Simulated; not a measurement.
**YFe2: exchange against doping, a fit and a prediction**

One exchange coupling of YFe2 was computed for several values of added charge. Fit a simple law to all rows but one, and predict the row left out.

Calculated with an electronic-structure code; LDA; plane-wave spin-polarised DFT, collinear, default PAW files, exchange couplings from one run's states.

In doubt: couplings from runs with rigid moments are approximate, which bears on exchange couplings and what follows from them.

### 1. The structure

It takes space group Fd-3m (No. 227, cubic). Conventional cell: a = 7.349 Å, b = 7.349 Å, c = 7.349 Å, α = 90.00°, β = 90.00°, γ = 90.00°. Nearest to Y lie 12 Fe at 3.05 Å and 4 Y at 3.18 Å. Nearest to Fe lie 6 Fe at 2.60 Å and 6 Y at 3.05 Å. Farther neighbours are not listed.

Structure file:

```cif
data_structure
_symmetry_space_group_name_H-M 'Fd-3m:1'
_symmetry_Int_Tables_number 227
_cell_length_a 7.3492
_cell_length_b 7.3492
_cell_length_c 7.3492
_cell_angle_alpha 90.000
_cell_angle_beta 90.000
_cell_angle_gamma 90.000
_cell_volume 396.93
loop_
_atom_site_label
_atom_site_type_symbol
_atom_site_symmetry_multiplicity
_atom_site_Wyckoff_symbol
_atom_site_fract_x
_atom_site_fract_y
_atom_site_fract_z
_atom_site_occupancy
Y1 Y 8 b 0.25000 0.75000 0.25000 1
Fe1 Fe 16 c 0.12500 0.12500 0.12500 1
```

### 2. The reference run

input.yaml

```yaml
crystal:
  lattice:
    - [0.0, 3.6745894854, 3.6745894854]
    - [3.6745894854, 0.0, 3.6745894854]
    - [3.6745894854, 3.6745894854, 0.0]
  atoms:
    - { symbol: "Y", position: [0.25, 0.25, 0.25] }
    - { symbol: "Y", position: [0.0, 0.0, 0.0] }
    - { symbol: Fe, position: [0.625, 0.625, 0.625], spin: 1.9 }
    - { symbol: Fe, position: [0.125, 0.625, 0.625], spin: 1.9 }
    - { symbol: Fe, position: [0.625, 0.125, 0.625], spin: 1.9 }
    - { symbol: Fe, position: [0.625, 0.625, 0.125], spin: 1.9 }
magnetization:
  spin_polarized: true
kpoints:
  mp_grid: { grid: [10, 10, 10] }
  band_path:
    path:
      - [0.0, 0.0, 0.0]
      - [0.5, 0.0, 0.5]
      - [0.625, 0.25, 0.625]
      - [0.375, 0.375, 0.75]
      - [0.0, 0.0, 0.0]
      - [0.5, 0.5, 0.5]
      - [0.5, 0.25, 0.75]
    npoints: 11
hamiltonian:
  xc: lda
scf:
  occupations: { method: fermi_dirac, width: 0.1 }
  lower_state_search: "off"
output:
  write_bands: true
  eigenstates:
    nscf_kmesh: { grid: [14, 14, 14] }
    top_band: c86
    exchange_couplings: { magnetic: [{ species: Fe }] }
checkpoint:
  read: ground.run
```

Command:

```sh
dft run input.yaml --threads 4 --pin off --max-ram 8192MiB --backend cpu --events-out ev --progress --plain --runs-dir out
```

Numbers of over 12 decimals in the logs are rounded to 6 here.

What it wrote:

```text
[...]
k-point 0 ↑: bands = [... 39 lower, 13.2860, 13.3181, 13.3181, 13.8160, 13.8160, 14.4482, 14.4482, 14.4482, ... 10 higher]
  k-point 1 ↑: bands = [... 39 lower, 13.2819, 13.3067, 13.3067, 13.8725, 13.8725, 14.3156, 14.3156, 14.3887, ... 10 higher]
  k-point 2 ↑: bands = [... 39 lower, 13.2713, 13.3052, 13.3052, 13.7012, 13.7012, 13.7100, 14.4481, 14.6404, ... 10 higher]
  k-point 46 ↓: bands = [... 39 lower, 13.9453, 14.2211, 14.2211, 14.8007, 14.8007, 15.3996, 15.3996, 15.7916, ... 10 higher]
[key lines of the parts left out:]
SCF converged after 2 iterations
Magnetization: 6.4843 μB (46.2422 up, 39.7578 down)
Free energy (F): -25171.061469 eV
Fermi energy:    14.221780 eV
```

The job ended after 3.2 min (4 threads of Arm Neoverse V1, shared host; peak memory 1.5 GiB; 13 min of CPU time).

No rotation is typed; constrained moments failed or did not fit here, and the run fell back to rigid ones.

The state is ferromagnetic, the couplings are taken by the formula for rigid moments, and E = −Σ J_ij e_i·e_j over ordered pairs of unit vectors. The series follows the Fe–Fe pairs at 2.60 Å that are the strongest in this run. The other runs add or remove electrons against a uniform background charge and converge the same order anew.

### 3. The series

| added electrons n (a cell) | J (meV) | mean-field temperature (K) | largest moment (μB) | cheapest rotation on the mesh | gap |
| --- | --- | --- | --- | --- | --- |
| -1 | 12.4 | 483 | 1.98 | not negative | none |
| -0.4 | ? | ? | ? | ? | ? |
| 0 | 14.74 | 682 | 1.88 | not negative | none |
| +0.4 | 16.1 | 775 | 1.87 | not negative | none |

The cheapest rotation is the lowest energy of a small turn of the moments; a negative one marks a state that is not the lowest by its couplings. Wanted: J at added electrons n = -0.4.

### 4. The fit

J follows the band filling; over a short range a straight line is the first thing to try: |J| = a + b n.

| x = n | y = \|J\| | x − x̄ | y − ȳ | fit |
| --- | --- | --- | --- | --- |
| -1 | 12.4 | -0.8 | -2.01 | 12.35 |
| 0 | 14.74 | 0.200 | 0.327 | 14.93 |
| 0.4 | 16.1 | 0.6 | 1.69 | 15.96 |

With x̄ = -0.2000 and ȳ = 14.41, least squares gives b = Σ(x − x̄)(y − ȳ)/Σ(x − x̄)² = 2.585 and a = ȳ − b x̄ = 14.93. At x = -0.4 the line gives y = 13.90, so J = 13.9 meV.

### 5. Summary of results

| Property | Result |
| --- | --- |
| J predicted by the fit | 13.9 meV |
| J of the withheld run | 13.6 meV |
| mean-field temperature of the withheld run | 596 K |
| largest moment of the withheld run | 1.91 μB |
| its cheapest rotation and gap | not negative, none |

In words: The fit predicts 13.9 meV, and the withheld run gave 13.6 meV: a miss of 2.0 %. The line holds the rows used within 2 % of J. The size of J changes by 2.6 meV for each added electron a cell.

To bear in mind: Couplings at rigid moments can miss size and sign. Doping is by a uniform background charge. Temperatures are mean-field values for classical spins, which lie above the model's own transition. Against total energies, these couplings put the other orders at 45 meV («antiferro q=(0,0,1/2) +−+−+−+−», self-consistent 64), 60 meV («antiferro q=(0,1/2,1/2) +−+−+−+−», self-consistent 81), 92 meV («antiferro q=(0,1/2,1/2) +−+−+−−+», self-consistent 111) and 108 meV («antiferro ++−−», self-consistent 133) a magnetic atom above «ferro ++++» (free energies at a smearing of 0.1 eV; pairs out to 7.8 Å, the last 1 Å of which moves the sums by up to 1.2 meV; q in fractions of the reciprocal vectors of the smallest cell). The cell is a computed entry of a database, at its computed volume; whether it is the phase that this substance takes at low temperature was not checked, so the results belong to this structure alone. The program's own search for lower states was off in the run that this rests on.

[Logs and program files are shortened in this print: banners, set-up blocks, solver, clock and traceback lines can be left out without a mark of their own.]

[Logs are printed without paths, hosts, clocks, repeated set-up lines and the standing remarks that a program may print on its own settings, such as how far it seeks lower states.]

[Hosts, paths, dates, database ids (printed as entryN), source tags and the programs' standing remarks are cut or masked in the printed files.]

[Where a cell is said to come from a database of computed structures, the database is the Materials Project.]
